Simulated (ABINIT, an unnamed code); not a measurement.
# Quasiparticle gap of H6PbCNCl3 (Pm) in ABINIT, part 3 of 3

Aim: the G0W0 gap of H6PbCNCl3 (Pm) on PBEsol, step by step.

ABINIT 10.8.3; PBEsol and many-body steps on it, plane waves. Known limits of the many-body steps: not at the basis limit; no spin-orbit coupling; coarse k mesh.

So far. Step 3 (Bands along the symmetry lines): The gap is 2.463 eV, as in the run before at this level. Step 4 (Empty states on the mesh, 2×2×2 mesh, 404 bands): On this mesh the gap is 2.463 eV.

## 5. Screening, 2×2×2 mesh, 368 bands, screening to 174.2 eV

The RPA dielectric matrix is built and inverted for each q.

This step: RPA screening on PBEsol, plane waves, norm-conserving pseudopotentials.

The input, run.abi:

```
acell 3*1.0 Angstrom
rprim 
  5.752832000000 0.000000000000 0.000000000000
  0.000000000000 5.764671000000 0.000000000000
  -0.002604000000 0.000000000000 5.855201000000
ntypat 5
znucl 1 82 6 7 17
natom 12
typat 1 1 1 1 1 1 2 3 4 5 5 5
xred 
  0.879476000000 0.500000000000 0.790423000000
  0.813252000000 0.344072000000 0.047387000000
  0.813252000000 0.655928000000 0.047387000000
  0.229661000000 0.354316000000 0.978538000000
  0.229661000000 0.645684000000 0.978538000000
  0.170957000000 0.500000000000 0.216412000000
  0.473988000000 0.000000000000 0.483874000000
  0.894268000000 0.500000000000 0.976848000000
  0.144932000000 0.500000000000 0.040731000000
  0.427891000000 0.000000000000 0.975558000000
  0.429192000000 0.500000000000 0.520036000000
  0.971826000000 0.000000000000 0.439660000000
pp_dirpath "pseudos"
pseudos "H.upf, Pb.upf, C.upf, N.upf, Cl.upf"
ecut 37
ngkpt 2 2 2
nshiftk 1
shiftk 0 0 0
kptopt 1
chksymbreak 0
istwfk *1
occopt 1
irdwfk 1
optdriver 3
nband 368
ecuteps 6.4
inclvkb 2
awtr 1
symchi 1
indata_prefix "in"
outdata_prefix "out"
tmpdata_prefix "tmp"
```

Launch:

```bash
> OMP_NUM_THREADS=1 mpirun -n 4 abinit run.abi > log
```

Numbers of over 12 decimals in the logs are rounded to 6 here.

The log of the run:

```text
.Version 10.8.3 of ABINIT. v10.8.2 released Aug 2026.

 Symmetries : space group Pm (#  6); Bravais mP (primitive monocl.)
[... echo of the input left out ...]
== DATASET  1 ==================================================================
-   mpi_nproc: 4, omp_nthreads: 1 (-1 if OMP is not activated)

--- !DatasetInfo
iteration_state: {dtset: 1, }
dimensions: {natom: 12, nkpt: 8, mband: 368, nsppol: 1, nspinor: 1, nspden: 1, mpw: 14134, }
cutoff_energies: {ecut:  37.0, pawecutdg:  -1.0, }
electrons: {nelect:   5.80000000E+01, charge:   0.00000000E+00, occopt:   1.00000000E+00, tsmear:   1.00000000E-02, }

 SCREENING: Calculation of the susceptibility and dielectric matrices

 Based on a program developped by R.W. Godby, V. Olevano, G. Onida, and L. Reining.
 Incorporated in ABINIT by V. Olevano, G.-M. Rignanese, and M. Torrent.
.Using double precision arithmetic ; gwpc =  8

[... cell and pseudopotentials left out ...]
--------------------------------------------------------------------------------

 ==== K-mesh for the wavefunctions ====
 Number of points in the irreducible wedge :     8
[... list of points left out ...]
 Together with  2 symmetry operations and time-reversal symmetry
 yields     8 points in the full Brillouin Zone.

 ==== Q-mesh for the screening function ====
 Number of points in the irreducible wedge :     8
[... list of points left out ...]
 Together with  2 symmetry operations and time-reversal symmetry
 yields     8 points in the full Brillouin Zone.

 setmesh: FFT mesh size selected  =    45x   45x   45
          total number of points  =        91125

 vcoul_init : cutoff-mode = AUXILIARY_FUNCTION
 q-points for optical limit:   1
     1)      0.000010    0.000020    0.000030

- screening: taking advantage of time-reversal symmetry
- Maximum band index for partially occupied states nbvw = 29
- Remaining bands to be divided among processors   nbcw = 339
- Number of bands treated by each node ~84

 Number of electrons calculated from density =   58.0000; Expected =   58.0000
 average of density, n =  0.044262
 r_s =    1.7537
 omega_plasma =   20.2942 [eV]

 calculating chi0 at frequencies [eV] :
  1    0.000000E+00    0.000000E+00
  2    0.000000E+00    2.029422E+01

--------------------------------------------------------------------------------
  q-point number  1        q = ( 0.000000, 0.000000, 0.000000) [r.l.u.]
--------------------------------------------------------------------------------
[... chi0 elements left out ...]
 For q-point:  0.000010 0.000020 0.000030
  dielectric constant =   4.8758
  dielectric constant without local fields =   5.5968

  Average fulfillment of the sum rule on Im[epsilon] for q-point    1 :     78.28  [%]
[... wings left out ...]
  q-point number  2        q = ( 0.500000, 0.000000, 0.000000) [r.l.u.]
--------------------------------------------------------------------------------
[... chi0 elements left out ...]
  Average fulfillment of the sum rule on Im[epsilon] for q-point    2 :     81.87  [%]

 [... 6 further q-points ...]
```

Numbers from this step:

| Quantity | Value |
| --- | --- |
| ε∞ with local fields, on this mesh, along the program's q direction | 4.876 |
| the same without local fields | 5.597 |
| plasma frequency | 20.29 eV |
| plane waves in the screening matrix | 1021 |

Local fields lower ε∞ by 13 %. On a Γ-centred mesh this coarse the value itself is usually too large, while a short band sum pulls it down.

## 6. Self-energy, 2×2×2 mesh, 368 bands, screening to 174.2 eV

The self-energy is evaluated for the states that the input lists, and the levels follow from it, in one-shot runs by the linearised quasiparticle equation.

This step: G0W0 on PBEsol, plane waves, norm-conserving pseudopotentials.

run.abi: that of step 5 with these lines changed.

```diff
@@ -33,8 +33,17 @@
 irdwfk 1
-optdriver 3
+optdriver 4
 nband 368
+gwcalctyp 0
+ecutsigx 37
+symsigma 1
+nkptgw 2
+kptgw 
+  0.5000000000 0.5000000000 0.5000000000
+  0.0000000000 0.0000000000 0.0000000000
+bdgw 
+  28 31
+  28 31
 ecuteps 6.4
-inclvkb 2
-awtr 1
-symchi 1
+irdscr 1
+ppmodel 1
 indata_prefix "in"
```

The log of the run:

```text
.Version 10.8.3 of ABINIT. v10.8.2 released Aug 2026.

 Symmetries : space group Pm (#  6); Bravais mP (primitive monocl.)
[... echo of the input left out ...]
== DATASET  1 ==================================================================
-   mpi_nproc: 4, omp_nthreads: 1 (-1 if OMP is not activated)

--- !DatasetInfo
iteration_state: {dtset: 1, }
dimensions: {natom: 12, nkpt: 8, mband: 368, nsppol: 1, nspinor: 1, nspden: 1, mpw: 14134, }
cutoff_energies: {ecut:  37.0, pawecutdg:  -1.0, }
electrons: {nelect:   5.80000000E+01, charge:   0.00000000E+00, occopt:   1.00000000E+00, tsmear:   1.00000000E-02, }

 SIGMA: Calculation of the GW corrections

 Based on a program developped by R.W. Godby, V. Olevano, G. Onida, and L. Reining.
 Incorporated in ABINIT by V. Olevano, G.-M. Rignanese, and M. Torrent.
.Using double precision arithmetic ; gwpc =  8

[... cell and pseudopotentials left out ...]
--------------------------------------------------------------------------------

 ==== K-mesh for the wavefunctions ====
 Number of points in the irreducible wedge :     8
[... list of points left out ...]
 Together with  2 symmetry operations and time-reversal symmetry
 yields     8 points in the full Brillouin Zone.

 ==== Q-mesh for screening function ====
 Number of points in the irreducible wedge :     8
[... list of points left out ...]
 Together with  2 symmetry operations and time-reversal symmetry
 yields     8 points in the full Brillouin Zone.

 vcoul_init : cutoff-mode = AUXILIARY_FUNCTION
 q-points for optical limit:   1
     1)      0.000010    0.000020    0.000030
 setmesh: FFT mesh size selected  =    60x   60x   64
          total number of points  =       230400

 Number of electrons calculated from density =   58.0000; Expected =   58.0000
 average of density, n =  0.044262
 r_s =    1.7537
 omega_plasma =   20.2942 [eV]

 === KS Band Gaps ===
  >>>> For spin  1
   Minimum direct gap =   2.4631 [eV], located at k-point      :   0.5000  0.5000  0.5000
   Fundamental gap    =   2.4631 [eV], Top of valence bands at :   0.5000  0.5000  0.5000
                                       Bottom of conduction at :   0.5000  0.5000  0.5000
 SIGMA fundamental parameters:
 PLASMON POLE MODEL  1
 number of plane-waves for SigmaX                14083
 number of plane-waves for SigmaC and W           1021
 number of plane-waves for wavefunctions         14083
 number of bands                                   368
 number of independent spin polarizations            1
 number of spinorial components                      1
 number of k-points in IBZ                           8
 number of q-points in IBZ                           8
 number of symmetry operations                       2
 number of k-points in BZ                            8
 number of q-points in BZ                            8
 number of frequencies for dSigma/dE                 9
 frequency step for dSigma/dE [eV]                0.25
 number of omega for Sigma on real axis              0
 max omega for Sigma on real axis  [eV]           0.00
 zcut for avoiding poles [eV]                     0.10

 EPSILON^-1 parameters (SCR file):
 dimension of the eps^-1 matrix on file           1021
 dimension of the eps^-1 matrix used              1021
 number of plane-waves for wavefunctions         14083
 number of bands                                   368
 number of q-points in IBZ                           8
 number of frequencies                               2
 number of real frequencies                          1
 number of imag frequencies                          1

 matrix elements of self-energy operator (all in [eV])

 Perturbative Calculation

--- !SelfEnergy_ee
iteration_state: {dtset: 1, }
kpoint     : [   0.500,    0.500,    0.500, ]
spin       : 1
KS_gap     :    2.463
QP_gap     :    4.128
Delta_QP_KS:    1.665
data: !SigmaeeData |
     Band     E0 <VxcDFT>   SigX SigC(E0)      Z dSigC/dE  Sig(E)    E-E0       E
       28  -0.548 -13.932 -18.306   2.682   0.771  -0.297 -15.236  -1.304  -1.852
       29   0.627 -15.051 -17.601   1.485   0.789  -0.268 -15.891  -0.840  -0.212
       30   3.091 -10.596  -6.392  -3.198   0.820  -0.219  -9.771   0.825   3.916
       31   3.113 -10.532  -6.307  -3.199   0.821  -0.218  -9.689   0.842   3.956

--- !SelfEnergy_ee
iteration_state: {dtset: 1, }
kpoint     : [   0.000,    0.000,    0.000, ]
spin       : 1
KS_gap     :    5.799
QP_gap     :    7.733
Delta_QP_KS:    1.934
data: !SigmaeeData |
     Band     E0 <VxcDFT>   SigX SigC(E0)      Z dSigC/dE  Sig(E)    E-E0       E
       28  -0.725 -13.651 -18.066   2.711   0.770  -0.299 -14.963  -1.312  -2.036
       29  -0.698 -13.665 -18.067   2.700   0.770  -0.299 -14.975  -1.310  -2.008
       30   5.101  -7.648  -3.631  -3.277   0.841  -0.189  -7.025   0.624   5.724
       31   6.045 -11.497  -6.923  -3.529   0.804  -0.244 -10.657   0.840   6.885

== END DATASET(S) ==============================================================
================================================================================

 -outvars: echo values of variables after computation  --------
           etotal      0.0000000000E+00
            nband         368
             nkpt           8
          spgroup           6
 [... the other variables as echoed above ...]

 Calculation completed.
```

Numbers from this step:

```
G0W0 gap on the points computed              : 4.128 eV
starting gap on the mesh                     : 2.463 eV
k of the valence top                         : 0.5, 0.5, 0.5
k of the conduction bottom                   : 0.5, 0.5, 0.5
Z at the valence top                         : 0.789
Z at the conduction bottom                   : 0.82
least direct G0W0 gap on the computed points : 4.128 eV
```

The gap on the mesh goes from 2.46 eV to 4.13 eV, a correction of +1.66 eV.

Limits: finite bands, cutoff and mesh; no spin-orbit coupling; coarse k mesh. v1 is the top filled band, c1 the lowest empty one. The levels before and after the correction (eV, zero at the valence-band top of each column):

```tsv
	conduction bottom	valence top
Kohn-Sham	2.46	0.00
G0W0	4.13	0.00
```

```tsv
	level	energy (eV)
Kohn-Sham	(0.5 0.5 0.5) v2	-1.176
Kohn-Sham	(0.5 0.5 0.5) v1	0.000
Kohn-Sham	(0.5 0.5 0.5) c1	2.463
Kohn-Sham	(0.5 0.5 0.5) c2	2.486
G0W0	(0.5 0.5 0.5) v2	-1.640
G0W0	(0.5 0.5 0.5) v1	0.000
G0W0	(0.5 0.5 0.5) c1	4.128
G0W0	(0.5 0.5 0.5) c2	4.168
```

## 8. Results

```yaml
pbesol_gap: 2.46 eV, direct
g0w0_gap_on_the_mesh: 4.13 eV
gw_settings: 2×2×2 mesh, 368 bands, screening to 174.2 eV, Godby-Needs plasmon pole
known_limits: not at the basis limit; no spin-orbit coupling; coarse k mesh
```

What this shows: G0W0 moves the gap on the mesh from 2.46 eV to 4.13 eV (+1.66 eV), with Z of 0.79 and 0.82 at the edges. Local fields lower the RPA ε∞ on this mesh from 5.60 to 4.88; a Γ-centred mesh this coarse tends to raise both, most where the direct gap is narrow, while a short band sum lowers them. Only 2 of the mesh's irreducible points were corrected, so a valley elsewhere could overtake. Bands and cutoff are finite, so the gap is not at the basis limit. The miss can reach some tenths of an eV and take either sign; the mesh is an error of its own. In the G0W0 run levels were corrected at 2 k points alone, so a gap called «on the mesh» is the least over those, and an edge elsewhere would be missed. The 2×2×2 mesh is coarse for this cell, which bears on the long-range parts of exchange and screening. Where an edge is built on 6p states of lead, bismuth or thallium, scalar-relativistic gaps usually stand too wide, by a few tenths to over one eV. The many-body steps are scalar-relativistic: spin-orbit coupling is not in them.

[Paths, hosts, dates, memory and timing lines, banners, echoed tables and standing remarks are left out of the program output.]

[Logs are printed without paths, hosts, clocks, repeated set-up lines and the standing remarks that a program may print on its own settings, such as how far it seeks lower states.]

[Runs of the session that timed out or met a known fault of the program may be left out.]

[Hosts, paths, dates, database ids (printed as entryN), source tags and the programs' standing remarks are cut or masked in the printed files.]

[G0W0 gaps are taken among the corrected bands and points alone; a level outside them can change the order at an edge.]

[Where the unnamed code stands beside ABINIT at settings called matched, ABINIT's density can come from a denser mesh and the files from another edition; pairs whose starting gaps differed by over 0.03 eV were left out, so agreement reads better than it is.]
